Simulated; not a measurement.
# One crystal, many levels of theory: As2S3 (layers cut from the bulk crystal)

Which level of theory is worth its cost for the gap of As2S3 (layers cut from the bulk crystal)?

Main program and level: unnamed code; density functionals, hybrids and G0W0, plane waves, PAW.

This is a report of a sequence of runs, with most program output left out.

**1. The starting structure**

The cell holds 10 atoms: 6 S and 4 As. Its edges and angles: a = 5.867 Å, b = 8.612 Å, c = 28.300 Å, α = 90.0°, β = 90.0°, γ = 90.0°. It derives from As2S3. Vacuum lies along c.

The structure was relaxed with PBE-D3(BJ). At the settings of the band run the largest force is still 0.06 eV/Å. The runs that relaxed it are not among those shown. The Coulomb interaction is cut off across the vacuum.

**2. PBE on the 4×2×1 mesh**

Levels along a band path, at the cheap level, show where the edges lie and whether the meshes to come will hold them.

This step: DFT, PBE, plane waves, PAW; PAW set soft_1.

Input file input.yaml:

```yaml
crystal:
  lattice:
    - [5.8670949069, -0.0055456999, 0.0]
    - [0.0131531213, 8.6120453409, 0.0]
    - [0.0, 0.0, 28.3]
  atoms:
    - { symbol: S, position: [0.3059733602, 0.7711506235, 0.4548372078] }
    - { symbol: S, position: [0.0618591144, 0.270539523, 0.4552225874] }
    - { symbol: As, position: [0.9578112768, 0.8769933328, 0.4720284003] }
    - { symbol: As, position: [0.4099828335, 0.376512334, 0.4722576908] }
    - { symbol: S, position: [0.8056826654, 0.6475102127, 0.4987652584] }
    - { symbol: S, position: [0.5620317576, 0.1475689086, 0.4995567702] }
    - { symbol: As, position: [0.4656035102, 0.7323182814, 0.5275858477] }
    - { symbol: As, position: [0.9030887977, 0.2315797138, 0.5280450247] }
    - { symbol: S, position: [0.0153490703, 0.9834420927, 0.5451627922] }
    - { symbol: S, position: [0.3521391439, 0.4848432675, 0.5451068032] }
  periodic: [true, true, false]
kpoints:
  mp_grid: { grid: [4, 2, 1] }
  band_path:
    path: [[0, 0, 0], [0.5, 0, 0], [0.5, 0.5, 0], [0, 0.5, 0], [0, 0, 0]]
    npoints: 10
hamiltonian:
  xc: pbe
  pseudopotentials: { kind: paw, paw: { folder: soft_1 } }
scf:
  occupations: { method: fermi_dirac, width: 0.02 }
  n_extra_bands: 7
output:
  eigenvalues: true
  forces: true
  stress: true
  write_density: true
  write_potential: true
  elf: true
  volumetric_format: npy
```

Command:

```
$ dft run input.yaml --threads 4 --pin off --max-ram 17510MiB --backend cpu --events-out ev --progress --plain --runs-dir out
```

Elapsed: 70 s, on 4 threads of Arm Neoverse V1, shared host; peak memory 3.3 GiB.

Numbers from this step:

```yaml
filled_bands: 48
gap: 2.175 eV
valence_top_at: k = (0.300, 0.000, 0.000)
conduction_bottom_at: X
least_direct_gap: 2.210 eV
cell_height: 28.3 Å
thickness_between_outer_atoms: 2.556 Å
ionisation_potential_top_face: 5.604 eV
electron_affinity_top_face: 3.429 eV
```

The gap is indirect, with the least direct gap 0.03 eV higher.

**3. r2SCAN on the 4×2×1 mesh**

r2SCAN sits between gradient functionals and hybrids in what it does to gaps, at little more than semilocal cost.

This step: DFT, r2SCAN, plane waves, PAW; PAW set soft_1.

input.yaml: that of step 2 with these lines changed.

```diff
@@ -20,9 +20,14 @@
   band_path:
-    path: [[0, 0, 0], [0.5, 0, 0], [0.5, 0.5, 0], [0, 0.5, 0], [0, 0, 0]]
-    npoints: 10
+    path:
+      - [0.0, 0.0, 0.0]
+      - [0.5, 0.0, 0.0]
+      - [0.5, 0.5, 0.0]
+      - [0.0, 0.5, 0.0]
+      - [0.3, 0.0, 0.0]
+    npoints: 1
 hamiltonian:
-  xc: pbe
+  xc: r2scan
   pseudopotentials: { kind: paw, paw: { folder: soft_1 } }
 scf:
-  occupations: { method: fermi_dirac, width: 0.02 }
+  occupations: { method: fixed }
   n_extra_bands: 7
@@ -32,5 +37 @@
   stress: true
-  write_density: true
-  write_potential: true
-  elf: true
-  volumetric_format: npy
```

Wall time 61 s (4 threads); peak memory 3.9 GiB.

Numbers from this step:

| Item | Value |
| --- | --- |
| gap | 2.467 eV |
| valence top at | k = (0.300, 0.000, 0.000) |
| conduction bottom at | X |
| least direct gap | 2.501 eV |
| cell height | 28.30 Å |
| thickness between outer atoms | 2.556 Å |
| ionisation potential (top face) | 5.851 eV |
| electron affinity (top face) | 3.383 eV |

The gap stands +0.29 eV against PBE.

**4. HSE06 on the 2×2×1 mesh**

The screened hybrid is the usual rung above semilocal functionals: a quarter of exact exchange, cut off beyond a few ångström.

This step: DFT, HSE06, plane waves, PAW; PAW set soft_1.

input.yaml: that of step 3 with these lines changed.

```diff
@@ -18,3 +18,3 @@
 kpoints:
-  mp_grid: { grid: [4, 2, 1] }
+  mp_grid: { grid: [2, 2, 1] }
   band_path:
@@ -28,3 +28,3 @@
 hamiltonian:
-  xc: r2scan
+  xc: hse06
   pseudopotentials: { kind: paw, paw: { folder: soft_1 } }
@@ -33,5 +33,4 @@
   n_extra_bands: 7
+  convergence: { dr2_threshold: 1.0e-10 }
 output:
   eigenvalues: true
-  forces: true
-  stress: true
```

Wall time 5 min (4 threads); peak memory 2.9 GiB.

Numbers from this step:

* gap: 3.165 eV
* valence top at: k = (0.300, 0.000, 0.000)
* conduction bottom at: X
* least direct gap: 3.210 eV
* ionisation potential (top face): 6.248 eV
* electron affinity (top face): 3.083 eV

The gap stands +0.99 eV against PBE.

**5. PBE0 on the 2×2×1 mesh**

PBE0 differs from HSE06 by long-range exchange, so the pair shows what that tail is worth.

This step: DFT, PBE0, plane waves, PAW; PAW set soft_1.

input.yaml: that of step 4 with these lines changed.

```diff
@@ -28,3 +28,3 @@
 hamiltonian:
-  xc: hse06
+  xc: pbe0
   pseudopotentials: { kind: paw, paw: { folder: soft_1 } }
@@ -33,3 +33,2 @@
   n_extra_bands: 7
-  convergence: { dr2_threshold: 1.0e-10 }
 output:
```

Elapsed: 4.9 min, on 4 threads; peak memory 3.1 GiB; 19 min of CPU time.

This step gave:

```
gap                             : 3.890 eV
valence top at                  : k = (0.300, 0.000, 0.000)
conduction bottom at            : X
least direct gap                : 3.946 eV
ionisation potential (top face) : 6.612 eV
electron affinity (top face)    : 2.722 eV
```

The gap stands +1.72 eV against PBE.

**6. G0W0@PBE, 2×2×1 mesh, 980 empty bands, screening to 45 eV, PAW set soft_1 files**

Now the one-shot GW correction: screening in the RPA, then the self-energy of the levels asked for. This step takes PAW set soft_1 files.

This step: G0W0 on PBE, plane waves, PAW; PAW set soft_1.

input.yaml: that of step 5 with these lines changed.

```diff
@@ -19,12 +19,4 @@
   mp_grid: { grid: [2, 2, 1] }
-  band_path:
-    path:
-      - [0.0, 0.0, 0.0]
-      - [0.5, 0.0, 0.0]
-      - [0.5, 0.5, 0.0]
-      - [0.0, 0.5, 0.0]
-      - [0.3, 0.0, 0.0]
-    npoints: 1
 hamiltonian:
-  xc: pbe0
+  xc: pbe
   pseudopotentials: { kind: paw, paw: { folder: soft_1 } }
@@ -32,4 +24,8 @@
   occupations: { method: fixed }
-  n_extra_bands: 7
-output:
-  eigenvalues: true
+  convergence: { dr2_threshold: 1.0e-10 }
+gw:
+  n_empty_bands: 980
+  ecut_chi: 45.0
+  qp_bands: [v3, c3]
+  qp_kpoints: band_edges
+  screening: { model: contour_deformation }
```

Elapsed: 14 min, on 4 threads; peak memory 10 GiB; 54 min of CPU time.

This step gave:

```yaml
bands_summed: 1028
plane_waves_in_the_screening_matrix: 993
g0w0_gap_on_the_mesh: 3.831 eV
k_of_the_valence_top: -0.5, 0, 0
k_of_the_conduction_bottom: -0.5, 0, 0
starting_gap_on_the_mesh: 2.211 eV
least_direct_g0w0_gap_on_the_computed_points: 3.831 eV
```

The gap on the mesh goes from 2.21 eV to 3.83 eV, a correction of +1.62 eV. Between the two edge states, bare exchange in place of the xc potential would open the gap by 6.90 eV, and correlation takes back 5.28 eV. The start differs from the 2.18 eV found before because this mesh misses an edge.

**7. All levels together**

Times are wall times on 4 threads of Arm Neoverse V1, shared host, good to a factor of about two. G0W0 rows are gaps on the mesh, lowered by the amount that the mesh misses the start's edges, a rough step that assumes the same correction there, and left as they are where G0W0 moved an edge. Each GW time includes its own self-consistent start, and the row with a band path holds that path's cost.

```tsv
level	mesh	empty bands, cutoff	gap (eV)	least direct gap (eV)	time
PBE	4×2×1	-	2.18	2.21	70 s
r2SCAN	4×2×1	-	2.47	2.50	61 s
HSE06	2×2×1	-	3.16	3.21	5 min
PBE0	2×2×1	-	3.89	3.95	4.9 min
G0W0@PBE	2×2×1	980, 45 eV	3.80	-	14 min
```

**8. Outcome**

```json
{
  "PBE": "2.18 eV",
  "r2SCAN": "2.47 eV",
  "HSE06": "3.16 eV",
  "PBE0": "3.89 eV",
  "G0W0@PBE": "3.80 eV (1028 bands)",
  "how G0W0 is read": "gap on the mesh, lowered by the amount that the mesh misses the start's edges, a rough step that assumes the same correction there",
  "known limits": "not at the basis limit; coarse mesh for a sheet; no spin-orbit coupling"
}
```

In words: The lowest rung within 0.25 eV of G0W0@PBE is PBE0 (3.89 eV). Of the functionals, PBE0 lies nearest G0W0@PBE (+0.09 eV), at 0.35 times its time. PBE0 lies 0.73 eV above HSE06, from the long-range exchange that HSE06 screens away. Bands and cutoff are finite, so the gap is not at the basis limit. The miss can reach some tenths of an eV and take either sign; the mesh is an error of its own. Mesh or cutoff lie under what a gap needs, so these runs test behaviour and cost; their gaps are not to be quoted. The mesh in the plane is coarse for a sheet; gap and any exciton binding can still move on denser ones. The many-body steps are scalar-relativistic: spin-orbit coupling is not in them.

[Paths, hosts, dates, memory and timing lines, banners, echoed tables and standing remarks are left out of the program output.]

[Logs are printed without paths, hosts, clocks, repeated set-up lines and the standing remarks that a program may print on its own settings, such as how far it seeks lower states.]

[Runs of the session that timed out or met a known fault of the program may be left out.]

[Cells called generated may have been cut or substituted from an entry of the Crystallography Open Database or the Materials Project.]

[Hosts, paths, dates, database ids (printed as entryN), source tags and the programs' standing remarks are cut or masked in the printed files.]
